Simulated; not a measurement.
# W_Ga in GaN (F-43m), charge −1, part 2 of 2

One charge state (−1) of a substitutional impurity in GaN (F-43m), run in a cell of 54 host atoms with 1 Ga taken out and 1 W put in.

Plane-wave PAW DFT, r2SCAN; relaxation and single points of a defect supercell at fixed charge in a uniform background.

So far: The structure; Geometry, r2SCAN.

### Step 3. Levels and charges at this geometry

Level of this step: plane-wave PAW DFT, r2SCAN; single point of a charged defect supercell on the structure relaxed with r2SCAN; PAW set soft_1.

This run also reports how far each state near the gap is spread, and the spin density at the nuclei.

The input, qm1_M2.point/input.yaml:

```yaml
crystal:
  checkpoint: "../qm1_M2.relax.run"
  host: checkpoint
total_charge: -1
basis:
  ecutwfc: 500
  xc_grid: 2
hamiltonian:
  xc: r2scan
  pseudopotentials: { kind: paw, paw: { folder: soft_1 } }
kpoints:
  mp_grid: { grid: [2, 2, 2], shift: [0.5, 0.5, 0.5] }
magnetization:
  spin_polarized: true
  initial_magnetization: 2
  spin_locking: { lock_magnetization: hard }
scf:
  occupations: { method: fermi_dirac, width: 0.01 }
  max_iter: 100
output:
  forces: true
  eigenvalues: true
  charged_corrections:
    epsilon: 6.0
    static_epsilon: 10.56
    defect_position: [0.333333, 0.666667, 0.666667]
  eigenstates: { localisation: true }
  populations: true
  efg: {}
checkpoint:
  read: "../qm1_M2.relax.run"
  write: "../qm1_M2.point.run"
  compress: false
  write_wavefunctions: false
  write_every: 100000
```

The run is started by

```bash
$ dft run input.yaml --threads 4 --pin off --max-ram 15073MiB --backend cpu --events-out ev --progress --plain --runs-dir out
```

Numbers of over 12 decimals in the logs are rounded to 6 here.

Log:

```text
[...]
crystal.checkpoint: the structure is that of <dir>, a `relax` run, at its step 10: its result, under r2scan at a charge of -1 e; 54 atoms read, 1 with a starting moment; crystal.structure_sha256 for this input is
W: output.efg is read without spin–orbit coupling, which moves field gradients at and beside such atoms by some per cent and up to a factor of two; PAW files take it under magnetization.noncollinear and magnetization.spin_orbit
[...]
Crystal: 54 atoms, lattice volume = 614.353 Å³
Basis set: ecut = 500 eV, 15593 PW (Γ), exchange–correlation on 144×144×144 points (8 copies of the dense FFT grid, shifted against one another)
Bands: 299, of which v1, the nominal top of the filled ones, is band 244 counted from 1 (243 counted from 0)
Symmetry: 1 space group operations
[...]
k-points: 4 of 8 (time reversal used)
[...]
Stability of the state it starts from, as read at its close in the collinear treatment: not read, because the mixer in use, unlike msr1, does not test its closes by its own steps (another_mixer); its run was given moments
Starting moments: Σ|m| = 2 μB on 1 of 54 sites; this step starts from the density that it was given
[...]
SCF iter   2: F=-119352.678162 eV  HF=-119352.678162 eV  |F-HF|=3.39e-9  |Δ(HF+E_count)|=   4.09e-9  Δρ=5.48e-7 (↑5.48e-7 ↓4.83e-7)  dr2=7.41e-9  dr2_τ=3.25e-11  dr2_m=7.68e-11  M=2.000 μB ∫|m|=2.713 μB  ethr=2.14e-12  ⟨swp⟩=3.0  Hψ=6086  notcnv=0
SCF 1 converged in 2 iterations: F = -119352.678162 eV  dr2 = 7.41e-9
[...]
this state was not tested for a lower state beside it, because the mixer in use, unlike msr1, does not test its closes by its own steps (another_mixer; see scf.mixing.algorithm and scf.lower_state_search)
SCF converged after 2 iterations
Magnetization: 2.0000 μB (245.0000 up, 243.0000 down)
Absolute magnetization: 2.7219 μB (∫|ρ↑−ρ↓|, with the PAW one-centre terms)
[...]
Per-site moments (μB) at R_I (Å): [(-0.00085691, 0.796069), (-0.00161367, 0.801583), (1.8070545919467863e-5, 0.802402), [... 51 left out ...]
Free energy (F): -119352.678162 eV
[...]
Internal energy: -119352.678162 eV  (E = F + TS)
E sigma→0 (E₀):  -119352.678162 eV
Entropy (-TS):   -0.000000 eV (-0.000 meV/atom)
Fermi energy:    12.738331 (↑ 12.648997, ↓ 12.738536) eV
[...]
--- Forces (eV/Å), atoms counted from 1 ---
  atom   1  Ga    -0.00128970     0.00028973    -0.00021552
  atom   2  N     -0.00108994     0.00068014     0.00060967
  [... 10 atoms left out ...]
  atom  13  Ga     0.00087791     0.00131861     0.00148427
  [... 3 atoms left out ...]
  atom  17  Ga     0.00113694     0.00014920     0.00113923
  atom  18  N     -0.00017941     0.00341751     0.00196704
  [... 2 atoms left out ...]
  atom  21  Ga     0.00015362     0.00155210     0.00030891
  [... 3 atoms left out ...]
  atom  25  Ga    -0.00095537     0.00121549     0.00087441
  [... 4 atoms left out ...]
  atom  30  N      0.00123122    -0.00025128     0.00078785
  [... 3 atoms left out ...]
  atom  34  N      0.00212221     0.00224380    -0.00096773
  atom  35  W      0.00266088    -0.00261830    -0.00174876
  atom  36  N     -0.00260683    -0.00605635     0.00143201
  [... 14 atoms left out ...]
  atom  51  Ga    -0.00083775    -0.00154492     0.00145466
  [... 3 atoms left out ...]
  max |Σ_I F_I| component: 6.42e-3 eV/Å
--- PAW observables at the nuclei: V_zz in 10²¹ V/m², potentials from the cell's mean, atoms counted from 1 ---
  [... 24 lines on atoms farther from the defect left out ...]
  atom  13  Ga V_zz =    +1.796851   η = 0.8883   by run symmetry: allowed
            electrostatic potential = -4135.699198 V   contact ρ = 191344.438426 e/Å³   contact ρ_s (e/Å³): all electrons +0.528684, valence +0.526023
  [... 6 lines on atoms farther from the defect left out ...]
  atom  17  Ga V_zz =    -1.420421   η = 0.4301   by run symmetry: allowed
[...]
atom  18  N  V_zz =    -1.182589   η = 0.5205   by run symmetry: allowed
[...]
atom  21  Ga V_zz =    -1.342391   η = 0.7318   by run symmetry: allowed
[...]
atom  25  Ga V_zz =    +1.802615   η = 0.8776   by run symmetry: allowed
[...]
atom  30  N  V_zz =    -1.185039   η = 0.5161   by run symmetry: allowed
[...]
atom  34  N  V_zz =    -1.177587   η = 0.0855   by run symmetry: allowed
[...]
atom  35  W  V_zz =   -37.343982   η = 0.5858   by run symmetry: allowed
[...]
atom  36  N  V_zz =    -5.685538   η = 0.0678   by run symmetry: allowed
[...]
atom  51  Ga V_zz =    -1.349758   η = 0.7166   by run symmetry: allowed
[...]
--- Charged-cell corrections in eV (Makov–Payne, q = -1.000 e, ε = 6.000 of the electrons, 10.560 with the ions) ---
[...]
E_corr1          = +0.407697  (monopole, q²α_M/2εL)
  F Makov-Payne    = n/a  (the rows are of the electrons' constant alone; dft place-levels tells what screens the charge)
[...]
--- Band table (eV; the first three rows and the last of 8) ---
[...]
[... further k-points left out ...]
--- Löwdin populations: 54 sites ---
  site symbol       q [e]    m [muB]
     0     Ga     12.1782    -0.0044
     1      N      5.8169    -0.0018
  [... 10 atoms left out ...]
    12     Ga     12.2116    -0.0157
  [... 3 atoms left out ...]
    16     Ga     12.1934     0.0146
    17      N      5.7963     0.0458
  [... 2 atoms left out ...]
    20     Ga     12.2008     0.0113
  [... 3 atoms left out ...]
    24     Ga     12.2116    -0.0157
  [... 4 atoms left out ...]
    29      N      5.7961     0.0458
  [... 3 atoms left out ...]
    33      N      5.8147    -0.0026
    34      W     12.9961     1.7650
    35      N      5.7323    -0.0337
  [... 14 atoms left out ...]
    50     Ga     12.2008     0.0114
  [... 3 atoms left out ...]
  spilling = 0.001905 (of n_electrons = 488.000000)
```

It took 1.7 min on 4 threads of Arm Neoverse V2, shared host; peak memory 5 GiB.

States next to the filling edge at the first k-point, on the run's own zero (eigenstates.tsv). The participation number counts the atoms that a state is spread over, of 54; bands count from 0.

| spin | band | energy (eV) | occupation | participation | largest share on | share |
| --- | --- | --- | --- | --- | --- | --- |
| down | 237 | 8.945 | 1.00 | 31.4 | N12 | 0.05 |
| down | 238 | 9.126 | 1.00 | 34.1 | N32 | 0.06 |
| down | 239 | 9.147 | 1.00 | 33.7 | N20 | 0.05 |
| down | 240 | 9.545 | 1.00 | 33.9 | N2 | 0.04 |
| down | 241 | 9.556 | 1.00 | 32.6 | N32 | 0.05 |
| down | 242 | 12.182 | 1.00 | 20.8 | W35 | 0.17 |
| down | 243 | 12.874 | 0.00 | 16.4 | W35 | 0.21 |
| down | 244 | 13.341 | 0.00 | 3.9 | W35 | 0.49 |
| down | 245 | 13.485 | 0.00 | 8.7 | W35 | 0.31 |
| down | 246 | 14.105 | 0.00 | 5.3 | W35 | 0.41 |
| down | 247 | 14.275 | 0.00 | 9.3 | W35 | 0.30 |
| up | 239 | 9.121 | 1.00 | 33.2 | N50 | 0.06 |
| up | 240 | 9.529 | 1.00 | 33.6 | N40 | 0.04 |
| up | 241 | 9.535 | 1.00 | 32.0 | N32 | 0.05 |
| up | 242 | 11.443 | 1.00 | 2.7 | W35 | 0.59 |
| up | 243 | 11.760 | 1.00 | 3.0 | W35 | 0.56 |
| up | 244 | 11.941 | 1.00 | 12.0 | W35 | 0.26 |
| up | 245 | 12.905 | 0.00 | 33.0 | W35 | 0.12 |
| up | 246 | 13.619 | 0.00 | 6.1 | W35 | 0.37 |
| up | 247 | 13.670 | 0.00 | 7.5 | W35 | 0.33 |
| up | 248 | 14.343 | 0.00 | 51.6 | N10 | 0.03 |
| up | 249 | 14.522 | 0.00 | 45.1 | Ga37 | 0.04 |

Under r2SCAN at the first k-point of a 2×2×2 shifted mesh, the highest filled state is spin down, spread over 21 of 54 atoms, and the lowest empty one, 0.69 eV above it, is spin down, spread over 16 of 54 atoms.

Löwdin populations of the atoms near the centre, and their excess over far atoms of the same element, which can also hold differences between inequivalent host sites (the log counts sites from 0):

| atom | distance from the centre (Å) | electrons | excess |
| --- | --- | --- | --- |
| W35 | 0.40 | 12.996 | - |
| N34 | 1.96 | 5.815 | -0.002 |
| N18 | 1.98 | 5.796 | -0.021 |
| N30 | 1.98 | 5.796 | -0.021 |
| N36 | 2.28 | 5.732 | -0.085 |
| Ga13 | 3.12 | 12.212 | 0.031 |
| Ga25 | 3.13 | 12.212 | 0.031 |
| Ga21 | 3.16 | 12.201 | 0.020 |

The largest moments in the atoms' spheres: W35 0.66, N30 0.04, N18 0.04, N36 -0.03, N48 0.02, N6 0.02 μB.

Isotropic hyperfine couplings from the contact spin densities (Fermi contact term with core polarisation, no dipolar part), the largest:

| atom | isotope | distance from the centre (Å) | contact spin density (e/Å³) | A (MHz) |
| --- | --- | --- | --- | --- |
| W35 | 183W | 0.40 | 9.47 | 132.3 |
| Ga29 | 69Ga | 3.17 | 1.07 | 85.6 |
| Ga17 | 69Ga | 3.17 | 1.07 | 85.2 |
| Ga33 | 69Ga | 3.20 | 0.558 | 44.5 |
| Ga13 | 69Ga | 3.12 | 0.529 | 42.1 |
| Ga25 | 69Ga | 3.13 | 0.528 | 42.1 |
| Ga23 | 69Ga | 3.26 | 0.508 | 40.5 |
| Ga53 | 69Ga | 3.26 | 0.505 | 40.2 |
| Ga51 | 69Ga | 3.16 | 0.361 | 28.8 |
| Ga21 | 69Ga | 3.16 | 0.361 | 28.8 |

From the caveats of place-levels on the r2SCAN run of this state at a 2×2×2 shifted mesh, each cut to its opening words:

- charge −1 (2 μB): it parts from the run at its places by a charge that spreads by about 1.5 Å along one vector (1.3 Å or more is wide), by the spins about the atoms, where the [...]
- charge −1 (2 μB): its alignment with the host at atomic sites is doubtful: the mean over the far sites moves by +0.0842 eV from their farther parts to their nearer, more than [...]
- charge −1 (2 μB): flagged: stability check not made

### Step 4. Outcome

- charge: −1
- total moment: 2.00 μB, locked in the input
- energy over the lowest state of this charge, uncorrected: 0.07 eV
- energy gained in the first finished relaxation of this state as set up: 1.64 eV, from the randomly displaced start
- largest displacement from the ideal sites: 0.40 Å
- neighbours of W35: N 1.88, N 2.13, N 2.13, N 2.18, Ga 2.85, Ga 2.97, Ga 2.97 Å
- move of W35 off its site: 0.40 Å
- highest filled state at the first k-point: spin down, spread over 21 of 54 atoms
- lowest empty state at the first k-point: 0.69 eV above it, spin down, spread over 16 of 54 atoms

**Reading.** At charge −1 the cell relaxes by 1.64 eV from its start (a figure that depends in part on that start) in its first finished relaxation; after the last one (r2SCAN) atoms stand up to 0.40 Å from the ideal sites; at the first k-point the highest filled state is spread over 21 of 54 atoms and the lowest empty one lies 0.69 eV above it. place-levels (r2SCAN) holds charge −1 at 4 μB (lowest), 2 μB (0.08 eV over the lowest) and 0 μB (0.37 eV over the lowest), and puts (0/−1) at 2.73 eV (with band filling) above the valence top, with a gap of 2.17 eV. Another run of this charge, with another spin or start, lies 0.07 eV lower under r2SCAN at a 2×2×2 shifted mesh, a margin that sampling or further relaxation can turn. The energy fell by 1.642 eV from the randomly displaced start; against the sites as typed, W35 ends farthest off, by 0.40 Å, once the mean shift is taken out. What this leaves open: r2SCAN makes the gap too small and tends to spread out bound carriers; spin–orbit coupling, which can matter with heavy atoms, is left out.

[Logs are printed without paths, hosts, clocks, repeated set-up lines and the standing remarks that a program may print on its own settings, such as how far it seeks lower states.]

[Hosts, paths, dates, database ids (printed as entryN), source tags and the programs' standing remarks are cut or masked in the printed files.]

[A defect's name tells the site on which it was built; relaxed atoms can leave that site.]

[For some hosts the program warned that the k-mesh of the response run may be too coarse for force constants and the static dielectric constant; such warnings are not shown here.]
